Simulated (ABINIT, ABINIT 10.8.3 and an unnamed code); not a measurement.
**Excitons of K2LiGaF6 (Fm-3m): kernels and approximations**

Wanted: excitons and ε₂ of K2LiGaF6 (Fm-3m), with cost.

Method: PBEsol and many-body steps on it, plane waves, in ABINIT 10.8.3 and the unnamed code.

### Step 1. Starting point

It takes space group Fm-3m (No. 225, cubic). Conventional cell: a = 8.108 Å, b = 8.108 Å, c = 8.108 Å, α = 90.00°, β = 90.00°, γ = 90.00°. K has 12 F at 2.87 Å nearest. Li has 6 F at 2.12 Å nearest. Ga has 6 F at 1.93 Å nearest. F has 1 Ga at 1.93 Å and 1 Li at 2.12 Å and 4 K at 2.87 Å nearest. Farther neighbours and most contacts between anions are not listed.

The cell and positions are those that the Materials Project relaxed with its own functionals (PBE, PBE+U or r2SCAN), kept fixed.

### Step 2. Empty states on the mesh, 2×2×2 mesh, 117 bands

This step: ABINIT 10.8.3; DFT, PBEsol, plane waves, norm-conserving pseudopotentials.

The sums over transitions need many empty states on a uniform mesh; this step solves for them.

run.abi

```
acell 3*1.0 Angstrom
rprim 
  -0.000000000000 4.054210000000 4.054210000000
  4.054210000000 -0.000000000000 4.054210000000
  4.054210000000 4.054210000000 -0.000000000000
ntypat 4
znucl 19 3 31 9
natom 10
typat 1 1 2 3 4 4 4 4 4 4
xred 
  0.750000000000 0.750000000000 0.750000000000
  0.250000000000 0.250000000000 0.250000000000
  0.500000000000 0.500000000000 0.500000000000
  0.000000000000 0.000000000000 0.000000000000
  0.761506000000 0.238494000000 0.238494000000
  0.238494000000 0.238494000000 0.761506000000
  0.238494000000 0.761506000000 0.761506000000
  0.238494000000 0.761506000000 0.238494000000
  0.761506000000 0.238494000000 0.761506000000
  0.761506000000 0.761506000000 0.238494000000
pp_dirpath "pseudos"
pseudos "K.upf, Li.upf, Ga.upf, F.upf"
ecut 45
ngkpt 2 2 2
nshiftk 1
shiftk 0 0 0
kptopt 1
chksymbreak 0
iscf -2
irdden 1
istwfk *1
nband 117
nbdbuf 10
tolwfr 1e-09
nstep 60
prtvol 0
indata_prefix "in"
outdata_prefix "out"
tmpdata_prefix "tmp"
```

Launch:

```
$ OMP_NUM_THREADS=1 mpirun -n 4 abinit run.abi > log
```

Numbers of over 12 decimals in the logs are rounded to 6 here.

The program printed:

```text
.Version 10.8.3 of ABINIT. v10.8.2 released Aug 2026.

 Symmetries : space group Fm -3 m (#225); Bravais cF (face-center cubic)
[... echo of the input left out ...]
== DATASET  1 ==================================================================
-   mpi_nproc: 4, omp_nthreads: 1 (-1 if OMP is not activated)
-    --> not optimal distribution: autoparal keyword recommended in input file <--

--- !DatasetInfo
iteration_state: {dtset: 1, }
dimensions: {natom: 10, nkpt: 3, mband: 117, nsppol: 1, nspinor: 1, nspden: 1, mpw: 12986, }
cutoff_energies: {ecut:  45.0, pawecutdg:  -1.0, }
[...]
1.13550    1.13550    1.17210    1.17210    1.17776    1.17776    1.18229    1.18229
   1.18229    1.25663    1.25663    1.26076    1.26076    1.26076    1.28351    1.31257
   1.35202    1.39604    1.39604    1.39604    1.51927
 prteigrs : prtvol=0 or 1, do not print more k-points.

== END DATASET(S) ==============================================================
================================================================================

 -outvars: echo values of variables after computation  --------
            nband         117
             nkpt           3
          spgroup         225
 [... the other variables as echoed above ...]

 Calculation completed.
```

Elapsed: 1.8 min, on 4 MPI ranks of Intel Xeon Platinum 8175M at 2.50GHz (Skylake/Cascade Lake), shared host; peak memory 0.57 GiB; 7 min of CPU time.

This step gave:

- gap: 6.016 eV
- k of the valence top: 0, 0, 0
- k of the conduction bottom: 0, 0, 0
- least direct gap: 6.016 eV
- k points computed: 3
- lowest point of the top converged band, above the valence top: 34.12 eV

On this mesh the gap is 6.016 eV.

The density comes from a self-consistent run that is not shown.

### Step 3. Screening, 2×2×2 mesh, 107 bands, screening to 98 eV

The RPA dielectric matrix is built and inverted for each q.

This step: RPA screening on PBEsol, plane waves, norm-conserving pseudopotentials.

Edit run.abi of step 2 so:

```diff
@@ -28,10 +28,11 @@
 chksymbreak 0
-iscf -2
-irdden 1
 istwfk *1
-nband 117
-nbdbuf 10
-tolwfr 1e-09
-nstep 60
-prtvol 0
+occopt 1
+irdwfk 1
+optdriver 3
+nband 107
+ecuteps 3.6
+inclvkb 2
+awtr 1
+symchi 1
 indata_prefix "in"
```

The program printed:

```text
.Version 10.8.3 of ABINIT. v10.8.2 released Aug 2026.

 Symmetries : space group Fm -3 m (#225); Bravais cF (face-center cubic)
[... echo of the input left out ...]
== DATASET  1 ==================================================================
-   mpi_nproc: 4, omp_nthreads: 1 (-1 if OMP is not activated)

--- !DatasetInfo
iteration_state: {dtset: 1, }
dimensions: {natom: 10, nkpt: 3, mband: 107, nsppol: 1, nspinor: 1, nspden: 1, mpw: 12986, }
cutoff_energies: {ecut:  45.0, pawecutdg:  -1.0, }
[...]
--------------------------------------------------------------------------------
[... chi0 elements left out ...]
 For q-point:  0.000010 0.000020 0.000030
  dielectric constant =   2.0716
  dielectric constant without local fields =   2.2301

  Average fulfillment of the sum rule on Im[epsilon] for q-point    1 :     26.21  [%]
[... wings left out ...]
  q-point number  2        q = ( 0.500000, 0.000000, 0.000000) [r.l.u.]
--------------------------------------------------------------------------------
[... chi0 elements left out ...]
  Average fulfillment of the sum rule on Im[epsilon] for q-point    2 :     30.89  [%]

 [... 1 further q-points ...]
```

Elapsed: 66 s, on 4 MPI ranks; peak memory 2.2 GiB; 4.4 min of CPU time.

Numbers from this step:

```
ε∞ with local fields, on this mesh, along the program's q direction : 2.072
the same without local fields                                       : 2.230
plasma frequency                                                    : 29.48 eV
plane waves in the screening matrix                                 : 283
```

Local fields lower ε∞ by 7 %. On a Γ-centred mesh this coarse the value itself is usually too large, while a short band sum pulls it down.

### Step 4. Self-energy, 2×2×2 mesh, 107 bands, screening to 98 eV

The self-energy is evaluated for the states that the input lists, and the levels follow from it, in one-shot runs by the linearised quasiparticle equation.

This step: G0W0 on PBEsol, plane waves, norm-conserving pseudopotentials.

Edit run.abi of step 3 so:

```diff
@@ -31,8 +31,15 @@
 irdwfk 1
-optdriver 3
+optdriver 4
 nband 107
+gwcalctyp 0
+ecutsigx 45
+symsigma 1
+nkptgw 1
+kptgw 
+  0.0000000000 0.0000000000 0.0000000000
+bdgw 
+  40 46
 ecuteps 3.6
-inclvkb 2
-awtr 1
-symchi 1
+irdscr 1
+ppmodel 1
 indata_prefix "in"
```

The program printed:

```text
.Version 10.8.3 of ABINIT. v10.8.2 released Aug 2026.

 Symmetries : space group Fm -3 m (#225); Bravais cF (face-center cubic)
[... echo of the input left out ...]
== DATASET  1 ==================================================================
-   mpi_nproc: 4, omp_nthreads: 1 (-1 if OMP is not activated)

--- !DatasetInfo
iteration_state: {dtset: 1, }
dimensions: {natom: 10, nkpt: 3, mband: 107, nsppol: 1, nspinor: 1, nspden: 1, mpw: 12986, }
cutoff_energies: {ecut:  45.0, pawecutdg:  -1.0, }
[...]
44   9.949 -11.211  -5.658  -2.431   0.897  -0.115  -8.412   2.799  12.747
       45   9.949 -11.211  -5.658  -2.431   0.897  -0.115  -8.412   2.799  12.747
       46   9.949 -11.211  -5.658  -2.431   0.897  -0.115  -8.412   2.799  12.747

== END DATASET(S) ==============================================================
================================================================================

 -outvars: echo values of variables after computation  --------
           etotal      0.0000000000E+00
            nband         107
             nkpt           3
          spgroup         225
 [... the other variables as echoed above ...]

 Calculation completed.
```

Wall time 15 s (4 MPI ranks); peak memory 2.2 GiB; 59 s of CPU time.

This step gave:

| Quantity | Value |
| --- | --- |
| G0W0 gap on the points computed | 10.29 eV |
| starting gap on the mesh | 6.016 eV |
| k of the valence top | 0, 0, 0 |
| k of the conduction bottom | 0, 0, 0 |
| least direct G0W0 gap on the computed points | 10.29 eV |

The gap on the mesh goes from 6.02 eV to 10.29 eV, a correction of +4.28 eV.

The gap opens by 4.277 eV; the next steps shift the empty bands rigidly by 4.277 eV.

### Step 5. Excitons

Optical absorption needs the electron-hole interaction, solved here in a basis of vertical transitions on the mesh.

This step: Bethe-Salpeter equation on PBEsol with a scissors shift, plane waves, norm-conserving pseudopotentials.

Edit run.abi of step 4 so:

```diff
@@ -31,15 +31,17 @@
 irdwfk 1
-optdriver 4
-nband 107
-gwcalctyp 0
-ecutsigx 45
-symsigma 1
-nkptgw 1
-kptgw 
-  0.0000000000 0.0000000000 0.0000000000
-bdgw 
-  40 46
+optdriver 99
+bs_calctype 1
+mbpt_sciss 4.277 eV
+bs_loband 25
+nband 49
+bs_exchange_term 1
+bs_coulomb_term 11
+bs_coupling 0
+bs_algorithm 1
+bs_freq_mesh 0 16 0.1 eV
+zcut 0.15 eV
 ecuteps 3.6
+ecutwfn 22.5
+inclvkb 2
 irdscr 1
-ppmodel 1
 indata_prefix "in"
```

The program printed:

```text
.Version 10.8.3 of ABINIT. v10.8.2 released Aug 2026.

 Symmetries : space group Fm -3 m (#225); Bravais cF (face-center cubic)
[... echo of the input left out ...]
== DATASET  1 ==================================================================
-   mpi_nproc: 4, omp_nthreads: 1 (-1 if OMP is not activated)

--- !DatasetInfo
iteration_state: {dtset: 1, }
dimensions: {natom: 10, nkpt: 3, mband: 49, nsppol: 1, nspinor: 1, nspden: 1, mpw: 4621, }
cutoff_energies: {ecut:  22.5, pawecutdg:  -1.0, }
electrons: {nelect:   8.40000000E+01, charge:   0.00000000E+00, occopt:   1.00000000E+00, tsmear:   1.00000000E-02, }

 Exciton: Calculation of dielectric properties by solving the Bethe-Salpeter equation
 in frequency domain and reciprocal space on a transitions basis set.
 Based on a program developed by L. Reining, V. Olevano, F. Sottile,
 S. Albrecht, and G. Onida. Incorporated in ABINIT by M. Giantomassi.

.Using double precision arithmetic ; gwpc =  8

[... cell and pseudopotentials left out ...]
--------------------------------------------------------------------------------

 ==== K-mesh for the wavefunctions ====
 Number of points in the irreducible wedge :     3
[... list of points left out ...]
 Together with 48 symmetry operations and time-reversal symmetry
 yields     8 points in the full Brillouin Zone.

 ==== Q-mesh for the screening function ====
 Number of points in the irreducible wedge :     3
[... list of points left out ...]
 Together with 48 symmetry operations and time-reversal symmetry
 yields     8 points in the full Brillouin Zone.

 vcoul_init : cutoff-mode = AUXILIARY_FUNCTION
 q-points for optical limit:   1
     1)      0.000010    0.000020    0.000030
 setmesh: FFT mesh size selected  =    36x   36x   36
          total number of points  =        46656

 ==== Fundamental parameters for the solution of the Bethe-Salpeter equation: ====
 Algorithm: Direct diagonalization.
 Dimension of the v, W matrices,  npweps  = 283
 Cutoff for the wavefunctions,    npwwfn  = 4621
 Number of k-points in the IBZ,   nkibz   = 3
 Highest empty band included,     nband   = 49
 === Spin UP ===
 Number of resonant transitions          1008
 Lowest occupied state                   25
 Highest occupied state                  42
 Lowest unoccupied state                 43
 Highest unoccupied state                49
 Minimum frequency [eV]           Emin    =   0.00
 Maximum frequency [eV]           Emax    =  16.00
 Frequency step [eV]              dE      =   0.10
 Lorentzian broadening [eV]       eta     =   0.15
 RPA L0 with KS energies and KS wavefunctions
 Scissors operator energy [eV] =          4.28
 Local fields effects (v term) included
 Excitonic effects (W term) included
 Full W_GG' included
 W is read from an external SCR file
 Resonant-only calculation (Hermitian case)

 Calculating epsilon_Macro(q-->0,w), along the following directions:
 q = (  1.407974  0.000000  0.000000) [r.l.u.]
 q = (  0.000000  1.407974  0.000000) [r.l.u.]
 q = (  0.000000  0.000000  1.407974) [r.l.u.]
 q = (  0.000000  1.219341  1.219341) [r.l.u.]
 q = (  1.219341  0.000000  1.219341) [r.l.u.]
 q = (  1.219341  1.219341  0.000000) [r.l.u.]
 Number of electrons calculated from density =   83.6515; Expected =   84.0000
 average of density, n =  0.093010
 r_s =    1.3692
 omega_plasma =   29.4185 [eV]

. Writing resonant excitonic Hamiltonian on file out_BSR; file size=   0.01 [Gb].
 Direct diagonalization of the resonant excitonic Hamiltonian, Matrix size= 1008
. Using LAPACK sequential version.
 Excitonic eigenvalues in eV up to n=   32
   8.14275   8.14816   8.15092   8.63649   8.64753   8.65349   8.69390   8.69760
   8.70104   8.98091   9.00497   9.34140   9.34496   9.35042   9.43793   9.48936
   9.49227   9.76110   9.78287   9.78771   9.83068   9.84421   9.84575   9.92567
   9.94049  10.10390  10.15070  10.16198  10.16282  10.17404  10.18150  10.18178

 First excitonic eigenvalue=    8.14 [eV]
 Last  excitonic eigenvalue=   18.85 [eV]

 GW  direct gap      10.29  0.00 [eV]
 EXC direct gap       8.14  0.00 [eV]
 EXC binding energy   2.15  0.00 [eV]

 Excitonic eigenvalues up to the GW energy gap [eV]
  1 (  8.14  0.00)
  2 (  8.15  0.00)
  3 (  8.15  0.00)
  4 (  8.64  0.00)
  5 (  8.65  0.00)
  6 (  8.65  0.00)
[...]
30 ( 10.17  0.00)
 31 ( 10.18  0.00)
 32 ( 10.18  0.00)

 Macroscopic dielectric function:
 omega [eV] <KS_RPA_nlf>  <GW_RPA_nlf>  <BSE>
   0.0000   1.5453   0.0000   1.3774   0.0000   1.4735   0.0000
   0.1000   1.5453   0.0002   1.3775   0.0001   1.4736   0.0001
   0.2000   1.5455   0.0004   1.3775   0.0001   1.4737   0.0002
   0.3000   1.5458   0.0006   1.3776   0.0002   1.4739   0.0004
   0.4000   1.5463   0.0008   1.3778   0.0002   1.4742   0.0005
   0.5000   1.5469   0.0010   1.3779   0.0003   1.4746   0.0006
   0.6000   1.5476   0.0012   1.3781   0.0004   1.4750   0.0007
   0.7000   1.5484   0.0014   1.3784   0.0004   1.4756   0.0009
   0.8000   1.5494   0.0016   1.3787   0.0005   1.4762   0.0010
   0.9000   1.5505   0.0018   1.3790   0.0005   1.4769   0.0011

 Writing KS-RPA macroscopic dielectric function without local fields to file: out_RPA_NLF_MDF
 Writing GW-RPA macroscopic dielectric function without local fields to file: out_GW_NLF_MDF
 Writing EXC Macroscopic dielectric function to file: out_EXC_MDF

== END DATASET(S) ==============================================================
================================================================================

 -outvars: echo values of variables after computation  --------
           etotal      0.0000000000E+00
            nband          49
             nkpt           3
          spgroup         225
 [... the other variables as echoed above ...]

 Calculation completed.
```

Run time: 2.2 min. Hardware: 4 MPI ranks; peak memory 0.87 GiB; 8.7 min of CPU time.

Numbers from this step:

| Property | Result |
| --- | --- |
| direct gap of the transition levels | 10.29 eV |
| transitions in the window | 1008 |
| first strong exciton (over a fiftieth of the strongest listed) | 8.636 eV |
| lowest state | 8.143 eV |
| binding of the lowest state below the direct gap | 2.150 eV |
| Coulomb term of one mesh cell | 1.932 eV |

The binding is 1.1 times the screened Coulomb term of one mesh cell (1.93 eV), so it is not shown settled.

The lowest state lies at 8.143 eV, 2.150 eV under the direct gap.

Lines within 3 meV are set at the lowest of them, and the highest group, which the list may cut short, is left out. Lines of the exciton spectrum (strongest = 100):

| position (eV) | lines merged | oscillator strength, relative |
| --- | --- | --- |
| 8.143 | 1 | 1.0 |
| 8.148 | 2 | 0.9 |
| 8.636 | 1 | 100 |
| 8.648 | 1 | 95 |
| 8.653 | 1 | 96 |
| 8.694 | 1 | 0.0 |
| 8.698 | 1 | 0.0 |
| 8.701 | 1 | 0.6 |
| 8.981 | 1 | 0.9 |
| 9.005 | 1 | 1.1 |
| 9.341 | 1 | 0.2 |
| 9.345 | 1 | 0.1 |
| 9.350 | 1 | 0.0 |
| 9.438 | 1 | 0.1 |

The ε₂ has structure finer than the step of the table below, so its rows give means over 0.5 eV, whole bins alone (the curve runs from 0 to 15.9 eV). Peaks (eV: height): BSE 8.60: 3.75, 10.90: 1.41, 11.80: 4.52, 14.00: 1.17; no electron-hole interaction 10.70: 1.26, 11.90: 1.81, 12.50: 1.07, 13.90: 2.51, 14.70: 2.24; Kohn-Sham, no shift 6.40: 1.25, 7.60: 1.83, 8.20: 1.04, 9.60: 2.47, 10.40: 2.25, 11.60: 2.32, 13.60: 0.727.

Mean over the three Cartesian directions of q; broadening 0.15 eV; transition window only. Limits: finite bands, cutoff and mesh; no spin-orbit coupling; coarse k mesh; exciton not shown settled in the k mesh. ε₂ against photon energy; means over each step:

| photon energy (eV) | BSE | no electron-hole interaction | Kohn-Sham, no shift |
| --- | --- | --- | --- |
| 0.5 | 6.2e-4 | 3.0e-4 | 0.00100 |
| 1.0 | 0.00125 | 6.0e-4 | 0.002 |
| 1.5 | 0.00193 | 9.0e-4 | 0.00307 |
| 2.0 | 0.00268 | 0.00123 | 0.00434 |
| 2.5 | 0.00351 | 0.00158 | 0.00583 |
| 3.0 | 0.00447 | 0.00196 | 0.00772 |
| 3.5 | 0.00564 | 0.00240 | 0.0102 |
| 4.0 | 0.00706 | 0.0029 | 0.0137 |
| 4.5 | 0.00891 | 0.00340 | 0.0193 |
| 5.0 | 0.0114 | 0.00404 | 0.0296 |
| 5.5 | 0.0149 | 0.00478 | 0.0566 |
| 6.0 | 0.0201 | 0.00570 | 0.236 |
| 6.5 | 0.0289 | 0.00683 | 0.761 |
| 7.0 | 0.0459 | 0.00828 | 0.254 |
| 7.5 | 0.0886 | 0.0102 | 1.08 |
| 8.0 | 0.283 | 0.0130 | 0.772 |
| 8.5 | 2.18 | 0.0171 | 0.581 |
| 9.0 | 1.01 | 0.0241 | 0.436 |
| 9.5 | 0.339 | 0.0390 | 1.68 |
| 10.0 | 0.341 | 0.0905 | 1.64 |
| 10.5 | 0.528 | 0.612 | 1.80 |
| 11.0 | 1.13 | 0.441 | 1.02 |
| 11.5 | 1.76 | 0.445 | 2.06 |
| 12.0 | 2.71 | 1.11 | 1.76 |
| 12.5 | 0.885 | 0.791 | 0.870 |
| 13.0 | 0.947 | 0.414 | 0.486 |
| 13.5 | 0.584 | 0.740 | 0.524 |
| 14.0 | 0.920 | 1.99 | 0.244 |
| 14.5 | 0.554 | 1.77 | 0.164 |
| 15.0 | 0.426 | 1.35 | 0.0631 |
| 15.5 | 0.361 | 1.42 | 0.0461 |

[end of part 1 of 2]

[Paths, hosts, dates, memory and timing lines, banners, echoed tables and standing remarks are left out of the program output.]

[Logs are printed without paths, hosts, clocks, repeated set-up lines and the standing remarks that a program may print on its own settings, such as how far it seeks lower states.]

[Runs of the session that timed out or met a known fault of the program may be left out.]

[Hosts, paths, dates, database ids (printed as entryN), source tags and the programs' standing remarks are cut or masked in the printed files.]

[G0W0 gaps are taken among the corrected bands and points alone; a level outside them can change the order at an edge.]

[Where the unnamed code stands beside ABINIT at settings called matched, ABINIT's density can come from a denser mesh and the files from another edition; pairs whose starting gaps differed by over 0.03 eV were left out, so agreement reads better than it is.]
